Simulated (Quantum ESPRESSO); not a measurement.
# C K ELNES/XANES of TaC (Fm-3m) from DFT, part 3 of 4

What does one-electron theory with a core hole give for the C K edge of TaC (Fm-3m)?

Quantum ESPRESSO 7.5; X-ray absorption near-edge structure, plane-wave PAW PBE, one-electron final states by a Lanczos continued fraction.

So far. Step 8 (Spectrum with XCH, C atom 2): Main maxima below 24 eV (height): 2.9 eV (1.61), 9.1 eV (2.05), 11.2 eV (1.70), 16.3 eV (0.58) and 20.4 eV (0.43).  Step 8 (Spectrum with XCH, C atom 2): The total-energy difference is 289.31 eV. One term is added: -6.71 eV, since the hole is spin-paired here and a spin-polarised one costs that much less in the free atom (computed apart). The photon energy is then 282.60 eV. The functional leaves an error of a few eV in such absolute values.

The database entry behind the starting cell differs from later determinations by our own check (0.1 to 0.3 % short, probably kX units), so it need not match the best structure at ambient conditions.

### Step 9. Another broadening

The final state's lifetime shortens with energy, so measured features broaden above the edge; the saved Lanczos coefficients are redrawn with a width that grows.

xspectra_plot.in

```
&input_xspectra
   calculation='xanes_dipole', edge='K'
   prefix='x', outdir='tmp', xiabs=2, xe0=20.2423
   xonly_plot=.true., x_save_file='xanes.sav'
   xniter=3000, xcheck_conv=20, xerror=0.005
   xcoordcrys=.false., xepsilon(1)=1, xepsilon(2)=0, xepsilon(3)=0
/
&plot
   xnepoint=413, xemin=-10, xemax=45, terminator=.true., cut_occ_states=.true.
   gamma_mode='variable', gamma_energy(1)=4, gamma_energy(2)=25, gamma_value(1)=0.3, gamma_value(2)=2.5
/
&pseudos
   filecore='../C.wfc'
/
&cut_occ
   cut_desmooth=0.1, cut_stepl=0.05, cut_stepu=0.05, cut_ierror=1e-5
/
6 7 7 0 0 0
```

On the command line:

```sh
> OMP_NUM_THREADS=1 xspectra.x -in xspectra_plot.in > xspectra_plot.out
```

The program printed:

```text
     [... banner and references ...]
Reading input_file
     -------------------------------------------------------------------------

     calculation: xanes_dipole

     xonly_plot: TRUE
        => only the spectrum plot

     main plot parameters:
        cut_occ_states: TRUE
        gamma_mode:  variable
        -> first, constant up to point ( 4.00, 0.30) [eV]
        -> then, linear up to point (25.00, 2.50) [eV]
        -> finally, constant up to xemax
        xemin [eV]: -10.00
        xemax [eV]:  45.00
        xnepoint:  413
[...]
xemin [eV]: -10.00
        xemax [eV]:  45.00
        xnepoint:  413
        energy-dependent broadening parameter:
         -> first, constant up to point ( 4.00, 0.30) [eV]
         -> then, linear up to point (25.00, 2.50) [eV]
         -> finally, constant up to xemax
        Core level energy [eV]:  -284.2
         (from electron binding energy of neutral atoms in X-ray data booklet)

     Cross-section successfully written in xanes.dat

     -------------------------------------------------------------------------
                                END JOB XSpectra
     -------------------------------------------------------------------------
[key lines of the parts left out:]
Fermi level [eV]:  20.5857
```

It took 6.9 s on 1 MPI rank of Intel Xeon 6975P-C (Granite Rapids), shared host; peak memory 0.05 GiB.

With a Lorentzian half width 0.3 eV up to 4 eV, rising linearly to 2.5 eV at 25 eV, the maxima are 2.9 eV (1.70) and 9.0 eV (1.69).

### Step 10. Another broadening

The saved Lanczos coefficients are redrawn with another constant width, to see how the features depend on it.

xspectra_plot.in: that of step 9 with these lines changed.

```diff
@@ -9,3 +9,3 @@
    xnepoint=413, xemin=-10, xemax=45, terminator=.true., cut_occ_states=.true.
-   gamma_mode='variable', gamma_energy(1)=4, gamma_energy(2)=25, gamma_value(1)=0.3, gamma_value(2)=2.5
+   xgamma=0.15
 /
```

The program printed:

```text
     [... banner and references ...]
Reading input_file
     -------------------------------------------------------------------------

     calculation: xanes_dipole

     xonly_plot: TRUE
        => only the spectrum plot

     main plot parameters:
        cut_occ_states: TRUE
        gamma_mode:  constant
        -> using xgamma [eV]:  0.15
        xemin [eV]: -10.00
        xemax [eV]:  45.00
        xnepoint:  413
        xe0 [eV]:  20.242300 (energy zero read in input file)

     WARNING: variable ef_r is obsolete

[...]
Using the following parameters:
        xe0 [eV]:   20.2423
        the occupied states are elimintate from the spectrum
        xemin [eV]: -10.00
        xemax [eV]:  45.00
        xnepoint:  413
        constant broadening parameter [eV]:    0.150
        Core level energy [eV]:  -284.2
         (from electron binding energy of neutral atoms in X-ray data booklet)

     Cross-section successfully written in xanes.dat

     -------------------------------------------------------------------------
                                END JOB XSpectra
     -------------------------------------------------------------------------
[key lines of the parts left out:]
Fermi level [eV]:  20.5857
```

The job ended after 7 s (1 MPI rank; peak memory 0.05 GiB).

With a Lorentzian half width 0.15 eV, the maxima are 1.1 eV (1.24), 2.3 eV (1.62), 2.9 eV (1.89), 7.4 eV (1.45), 9.2 eV (2.38) and 11.2 eV (2.07).

### Step 11. Supercell with FCH, C atom 2

The holes are 5.4 Å apart. The excited electron is left out and a uniform background balances the charge.

Changed against the first core-hole run: core hole to FCH.

scf.in

```
&control
   calculation='scf', prefix='x', pseudo_dir='../pp', outdir='tmp', tprnfor=.true.
/
&system
   ibrav=0, nat=12, ntyp=3, nbnd=63
   ecutwfc=43, ecutrho=360
   occupations='smearing', smearing='mv', degauss=0.015
   tot_charge=1
/
&electrons
   conv_thr=1.2e-07, electron_maxstep=120
   mixing_beta=0.5
/
ATOMIC_SPECIES
Ta 1.0 Ta.pbe-spn-kjpaw.UPF
C0 1.0 C.pbe-n-kjpaw-1sch.UPF
C 1.0 C.pbe-n-kjpaw.UPF
CELL_PARAMETERS angstrom
  2.22300000 4.44600000 2.22300000
  4.44600000 -2.22300000 -2.22300000
  -2.22300000 4.44600000 -2.22300000
ATOMIC_POSITIONS crystal
Ta   0.00000000 0.00000000 0.00000000
Ta   0.50000000 0.33333333 0.16666667
Ta   0.00000000 0.66666667 0.33333333
Ta   0.00000000 0.33333333 0.66666667
Ta   0.50000000 0.66666667 0.83333333
Ta   0.50000000 0.00000000 0.50000000
C0   0.75000000 0.00000000 0.75000000
C    0.25000000 0.33333333 0.91666667
C    0.75000000 0.66666667 0.08333333
C    0.75000000 0.33333333 0.41666667
C    0.25000000 0.66666667 0.58333333
C    0.25000000 0.00000000 0.25000000
K_POINTS automatic
5 6 6 0 0 0
```

On the command line:

```sh
> OMP_NUM_THREADS=1 mpirun --oversubscribe --bind-to none -np 4 pw.x -nk 4 -in scf.in > scf.out
```

The program printed:

```text
     [... banner and references ...]
[banner, memory and clock lines left out]
using ibrav=0 with symmetry is DISCOURAGED, use correct ibrav instead

     G-vector sticks info

     bravais-lattice index     =            0
     lattice parameter (alat)  =      10.2900  a.u.
     unit-cell volume          =     889.6030 (a.u.)^3
     number of atoms/cell      =           12
     number of atomic types    =            3
     number of electrons       =       102.00
     number of Kohn-Sham states=           63
     kinetic-energy cutoff     =      43.0000  Ry
     charge density cutoff     =     360.0000  Ry
     scf convergence threshold =      1.2E-07
     mixing beta               =       0.5000
     number of iterations used =            8  plain     mixing
     Exchange-correlation= SLA  PW   PBX  PBC
                           (   1   4   3   4   0   0   0)

     celldm(1)=  10.289966  celldm(2)=   0.000000  celldm(3)=   0.000000
     celldm(4)=   0.000000  celldm(5)=   0.000000  celldm(6)=   0.000000

     crystal axes: (cart. coord. in units of alat)
               a(1) = (   0.408248   0.816497   0.408248 )
               a(2) = (   0.816497  -0.408248  -0.408248 )
               a(3) = (  -0.408248   0.816497  -0.408248 )

     reciprocal axes: (cart. coord. in units 2 pi/alat)
               b(1) = (  0.612372  0.612372  0.612372 )
               b(2) = (  0.816497 -0.000000 -0.816497 )
               b(3) = ( -0.204124  0.612372 -1.020621 )

     PseudoPot. #1 for Ta:     Pseudo is Projector augmented-wave + core cor, Zval = 13.0

     ../pp/C.pbe-n-kjpaw-1sch.UPF
     Pseudo is Projector augmented-wave + core cor, Zval =  5.0
[...]
End of self-consistent calculation

          k = 0.0000 0.0000 0.0000 (  4251 PWs)   bands (ev):

   -48.8222 -48.7816 -48.7665 -48.7602 -48.7539 -48.7538 -15.7419 -15.5690
   -15.5607 -15.5039 -15.4962 -15.4863 -15.4445 -15.3810 -15.3694 -15.2245
   -15.1809 -15.1732 -15.1611 -15.0839 -15.0828 -15.0147 -15.0140 -15.0114
     4.7541   6.9639   8.6665   8.6791   8.6837   9.6535  11.2101  12.7780
    12.7907  13.4460  13.5238  14.2386  14.3485  14.4441  14.9698  15.0759
    15.1584  15.2138  15.5213  15.5622  15.6938  18.8169  18.8172  18.8184
    18.9938  19.0954  19.1454  20.5487  20.7176  20.8083  20.8086  21.4423
    21.4809  21.6520  21.6670  22.6490  22.6650  22.8280  22.8531

     [... bands of 54 further k-points ...]

     the Fermi energy is    20.0160 ev

!    total energy              =   -4479.66932880 Ry
     total all-electron energy =   -187697.064503 Ry
     estimated scf accuracy    <       0.00000006 Ry
     smearing contrib. (-TS)   =      -0.00040291 Ry
     internal energy E=F+TS    =   -4479.66892588 Ry

     The total energy is F=E-TS. E is the sum of the following terms:
     one-electron contribution =     -24.37214920 Ry
     hartree contribution      =      84.49864544 Ry
     xc contribution           =    -272.40492433 Ry
     ewald contribution        =    -694.70417531 Ry
     one-center paw contrib.   =   -3572.68632248 Ry

     convergence has been achieved in  12 iterations

     Forces acting on atoms (cartesian axes, Ry/au):

     atom    1 type  1   force =     0.00085781    0.03384279    0.00085781
     atom    2 type  1   force =     0.00245513    0.00321292   -0.02971157
     atom    3 type  1   force =    -0.00245513   -0.00321292    0.02971157
[...]
atom   11 type  3   force =    -0.00308411    0.00000000    0.00308411
     atom   12 type  3   force =     0.00000000    0.00000000    0.00000000

     Total force =     0.077003     Total SCF correction =     0.000421

     XML data file, charge density, pseudopotentials, collected wavefunctions
```

Wall time 66 s (4 MPI ranks); peak memory 0.27 GiB.

Energy with the hole: -2553748.660 eV, cores included.

### Step 12. Spectrum with FCH, C atom 2

Changed against the first core-hole run: core hole to FCH.

xspectra.in

```
&input_xspectra
   calculation='xanes_dipole', edge='K'
   prefix='x', outdir='tmp', xiabs=2, xe0=20.016
   xonly_plot=.false., x_save_file='xanes.sav'
   xniter=3000, xcheck_conv=20, xerror=0.005
   xcoordcrys=.false., xepsilon(1)=1, xepsilon(2)=0, xepsilon(3)=0
/
&plot
   xnepoint=413, xemin=-10, xemax=45, terminator=.true., cut_occ_states=.true.
   xgamma=0.4
/
&pseudos
   filecore='../C.wfc'
/
&cut_occ
   cut_desmooth=0.1, cut_stepl=0.05, cut_stepu=0.05, cut_ierror=1e-5
/
6 7 7 0 0 0
```

On the command line:

```sh
> OMP_NUM_THREADS=1 mpirun --oversubscribe --bind-to none -np 4 xspectra.x -nk 4 -in xspectra.in > xspectra.out
```

The program printed:

```text
     [... banner and references ...]
Reading input_file

     calculation: xanes_dipole

     xepsilon  [cartesian coordinates]:   1.000000   0.000000   0.000000

     xonly_plot: FALSE
        => complete calculation: Lanczos + spectrum plot

     filecore (core-wavefunction file): ../C.wfc

     main plot parameters:
        cut_occ_states: TRUE
        gamma_mode:  constant
        -> using xgamma [eV]:  0.40
        xemin [eV]: -10.00
        xemax [eV]:  45.00
        xnepoint:  413
        xe0 [eV]:  20.016000 (energy zero read in input file)

[...]
Results of STEP 1 successfully written in x_save_file
     x_save_file name:
     ->  xanes.sav
     x_save_file version:  2

     ... End STEP 1 ...

     ... Begin STEP 2 ...

     The spectrum is calculated using the following parameters:
        xe0 [eV]:   20.0160
        the occupied states are elimintate from the spectrum
        xemin [eV]: -10.00
        xemax [eV]:  45.00
        xnepoint:  413
        constant broadening parameter [eV]:    0.400
        Core level energy [eV]:  -284.2
         (from electron binding energy of neutral atoms in X-ray data booklet)

     Cross-section successfully written in xanes.dat

     ... End STEP 2 ...

                                END JOB XSpectra
```

It took 3.6 min on 4 MPI ranks; peak memory 0.16 GiB; 14 min of CPU time.

| E (eV) | first run | this run |
| --- | --- | --- |
| -2.0 | 0.07 | 0.07 |
| -1.0 | 0.14 | 0.13 |
| 0.0 | 0.55 | 0.52 |
| 1.0 | 1.06 | 0.99 |
| 2.0 | 1.37 | 1.27 |
| 3.0 | 1.61 | 1.59 |
| 4.0 | 1.04 | 1.20 |
| 5.0 | 0.89 | 0.88 |
| 6.0 | 0.99 | 0.95 |
| 7.0 | 1.29 | 1.20 |
| 8.0 | 1.56 | 1.46 |
| 9.0 | 2.03 | 1.91 |
| 10.0 | 1.46 | 1.58 |
| 11.0 | 1.58 | 1.38 |
| 12.0 | 1.30 | 1.48 |
| 13.0 | 0.97 | 1.02 |
| 14.0 | 0.62 | 0.71 |
| 15.0 | 0.44 | 0.45 |
| 16.0 | 0.54 | 0.49 |
| 17.0 | 0.42 | 0.49 |
| 18.0 | 0.19 | 0.25 |
| 19.0 | 0.19 | 0.16 |
| 20.0 | 0.39 | 0.33 |
| 21.0 | 0.38 | 0.41 |
| 22.0 | 0.27 | 0.28 |
| 23.0 | 0.25 | 0.24 |
| 24.0 | 0.58 | 0.42 |
| 25.0 | 0.66 | 0.79 |
| 26.0 | 0.48 | 0.47 |
| 27.0 | 0.89 | 0.71 |
| 28.0 | 1.12 | 1.13 |
| 29.0 | 1.47 | 1.42 |
| 30.0 | 1.13 | 1.22 |
| 31.0 | 0.70 | 0.80 |
| 32.0 | 0.48 | 0.51 |

The scaled spectrum changes by 8 % r.m.s. The highest intensity below 16 eV goes from 9.1 eV (2.05) to 9.4 eV (2.01).

The photon energy of the zero moves by -0.11 eV.

### Step 13. Supercell without a hole, the energy reference

The cell and mesh change for the next run, so it gets a reference energy of its own.

scf.in

```
&control
   calculation='scf', prefix='x', pseudo_dir='../pp', outdir='tmp', tprnfor=.true.
/
&system
   ibrav=0, nat=4, ntyp=2, nbnd=21
   ecutwfc=43, ecutrho=360
   occupations='smearing', smearing='mv', degauss=0.015
/
&electrons
   conv_thr=4.0e-08, electron_maxstep=120
   mixing_beta=0.5
/
ATOMIC_SPECIES
Ta 1.0 Ta.pbe-spn-kjpaw.UPF
C 1.0 C.pbe-n-kjpaw.UPF
CELL_PARAMETERS angstrom
  0.00000000 -2.22300000 -2.22300000
  0.00000000 -2.22300000 2.22300000
  -4.44600000 0.00000000 0.00000000
ATOMIC_POSITIONS crystal
Ta   0.00000000 0.00000000 0.00000000
Ta   0.50000000 0.50000000 0.50000000
C    0.00000000 0.00000000 0.50000000
C    0.50000000 0.50000000 0.00000000
K_POINTS automatic
8 8 6 0 0 0
```

On the command line:

```sh
> OMP_NUM_THREADS=1 mpirun --oversubscribe --bind-to none -np 4 pw.x -nk 4 -in scf.in > scf.out
```

The program printed:

```text
     [... banner and references ...]
[banner, memory and clock lines left out]
Found identity + ( -0.5000 -0.5000 -0.5000) symmetry
     This is a supercell, fractional translations are disabled
     using ibrav=0 with symmetry is DISCOURAGED, use correct ibrav instead

     G-vector sticks info

     bravais-lattice index     =            0
     lattice parameter (alat)  =       5.9409  a.u.
     unit-cell volume          =     296.5343 (a.u.)^3
[...]
convergence has been achieved in  12 iterations

     Forces acting on atoms (cartesian axes, Ry/au):

     atom    1 type  1   force =     0.00000000   -0.00000000    0.00000000
     atom    2 type  1   force =     0.00000000   -0.00000000    0.00000000
     atom    3 type  2   force =     0.00000000   -0.00000000    0.00000000
     atom    4 type  2   force =     0.00000000   -0.00000000    0.00000000

     Total force =     0.000000     Total SCF correction =     0.000000

     XML data file, charge density, pseudopotentials, collected wavefunctions
[key lines of the parts left out:]
!    total energy              =   -1491.34023920 Ry
the Fermi energy is    20.1513 ev
```

It took 11 s on 4 MPI ranks; peak memory 0.1 GiB; 42 s of CPU time.

### Step 14. Supercell with XCH, C atom 2

A smaller cell brings the holes closer; here they are 3.1 Å apart.

Changed against the first core-hole run: supercell atoms from 12 to 4.

scf.in: that of step 13 with these lines changed.

```diff
@@ -4,3 +4,3 @@
 &system
-   ibrav=0, nat=4, ntyp=2, nbnd=21
+   ibrav=0, nat=4, ntyp=3, nbnd=22
    ecutwfc=43, ecutrho=360
@@ -14,2 +14,3 @@
 Ta 1.0 Ta.pbe-spn-kjpaw.UPF
+C0 1.0 C.pbe-n-kjpaw-1sch.UPF
 C 1.0 C.pbe-n-kjpaw.UPF
@@ -22,3 +23,3 @@
 Ta   0.50000000 0.50000000 0.50000000
-C    0.00000000 0.00000000 0.50000000
+C0   0.00000000 0.00000000 0.50000000
 C    0.50000000 0.50000000 0.00000000
```

The program printed:

```text
     [... banner and references ...]
[banner, memory and clock lines left out]
using ibrav=0 with symmetry is DISCOURAGED, use correct ibrav instead

     G-vector sticks info

     bravais-lattice index     =            0
     lattice parameter (alat)  =       5.9409  a.u.
     unit-cell volume          =     296.5343 (a.u.)^3
     number of atoms/cell      =            4
     number of atomic types    =            3
[...]
convergence has been achieved in  14 iterations

     Forces acting on atoms (cartesian axes, Ry/au):

     atom    1 type  1   force =     0.00000000   -0.00000000    0.00000000
     atom    2 type  1   force =     0.00000000   -0.00000000    0.00000000
     atom    3 type  2   force =     0.00000000   -0.00000000    0.00000000
     atom    4 type  3   force =     0.00000000   -0.00000000    0.00000000

     Total force =     0.000000     Total SCF correction =     0.000000

     XML data file, charge density, pseudopotentials, collected wavefunctions
[key lines of the parts left out:]
!    total energy              =   -1495.50310004 Ry
the Fermi energy is    20.5634 ev
```

Run time: 9.4 s. Hardware: 4 MPI ranks; peak memory 0.1 GiB.

### Step 15. Spectrum with XCH, C atom 2

Changed against the first core-hole run: supercell atoms from 12 to 4.

xspectra.in: that of step 12 with these lines changed.

```diff
@@ -2,3 +2,3 @@
    calculation='xanes_dipole', edge='K'
-   prefix='x', outdir='tmp', xiabs=2, xe0=20.016
+   prefix='x', outdir='tmp', xiabs=2, xe0=20.5634
    xonly_plot=.false., x_save_file='xanes.sav'
@@ -17,2 +17,2 @@
 /
-6 7 7 0 0 0
+9 9 7 0 0 0
```

On the command line:

```sh
> OMP_NUM_THREADS=1 mpirun --oversubscribe --bind-to none -np 4 xspectra.x -nk 4 -in xspectra.in > xspectra.out
```

The program printed:

```text
     [... banner and references ...]
Reading input_file

     calculation: xanes_dipole

     xepsilon  [cartesian coordinates]:   1.000000   0.000000   0.000000

     xonly_plot: FALSE
        => complete calculation: Lanczos + spectrum plot

     filecore (core-wavefunction file): ../C.wfc

     main plot parameters:
        cut_occ_states: TRUE
        gamma_mode:  constant
        -> using xgamma [eV]:  0.40
        xemin [eV]: -10.00
        xemax [eV]:  45.00
        xnepoint:  413
        xe0 [eV]:  20.563400 (energy zero read in input file)

[...]
Results of STEP 1 successfully written in x_save_file
     x_save_file name:
     ->  xanes.sav
     x_save_file version:  2

     ... End STEP 1 ...

     ... Begin STEP 2 ...

     The spectrum is calculated using the following parameters:
        xe0 [eV]:   20.5634
        the occupied states are elimintate from the spectrum
        xemin [eV]: -10.00
        xemax [eV]:  45.00
        xnepoint:  413
        constant broadening parameter [eV]:    0.400
        Core level energy [eV]:  -284.2
         (from electron binding energy of neutral atoms in X-ray data booklet)

     Cross-section successfully written in xanes.dat

     ... End STEP 2 ...

                                END JOB XSpectra
```

Run time: 31 s. Hardware: 4 MPI ranks; peak memory 0.1 GiB; 2 min of CPU time.

These settings depart from the first run's and aren't meant as converged.

The scaled spectrum changes by 29 % r.m.s. Another feature, at 7.2 eV (2.12), becomes the highest below 16 eV; the one at 9.1 eV (2.05) is now at 8.6 eV (1.86).

```csv
E (eV),first run,this run
-2.0,0.07,0.07
-0.5,0.24,0.26
1.0,1.06,0.97
2.5,1.52,1.44
4.0,1.04,0.88
5.5,0.92,1.59
7.0,1.29,2.01
8.5,1.78,1.84
10.0,1.46,1.24
11.5,1.63,1.06
13.0,0.97,0.70
14.5,0.49,0.55
16.0,0.54,0.59
17.5,0.30,0.17
19.0,0.19,0.25
20.5,0.43,0.44
22.0,0.27,0.28
23.5,0.35,0.81
25.0,0.66,0.47
26.5,0.61,0.88
28.0,1.12,1.38
29.5,1.30,1.18
31.0,0.70,0.51
```

[end of part 3 of 4]

[Banner, clock and machine lines of the logs are left out without a mark of their own.]

[Logs are printed without paths, hosts, clocks, repeated set-up lines and the standing remarks that a program may print on its own settings, such as how far it seeks lower states.]

[Hosts, paths, dates, database ids (printed as entryN), source tags and the programs' standing remarks are cut or masked in the printed files.]

[Lists of maxima count a maximum above −3 eV only where it reaches 4 % of the highest in the window and stands out from its surroundings by 2 % of it (1.5 % where it reaches 55 %); shoulders and weaker maxima are passed over, and of the rest the first, up to two pre-edge ones and the few strongest are named.]
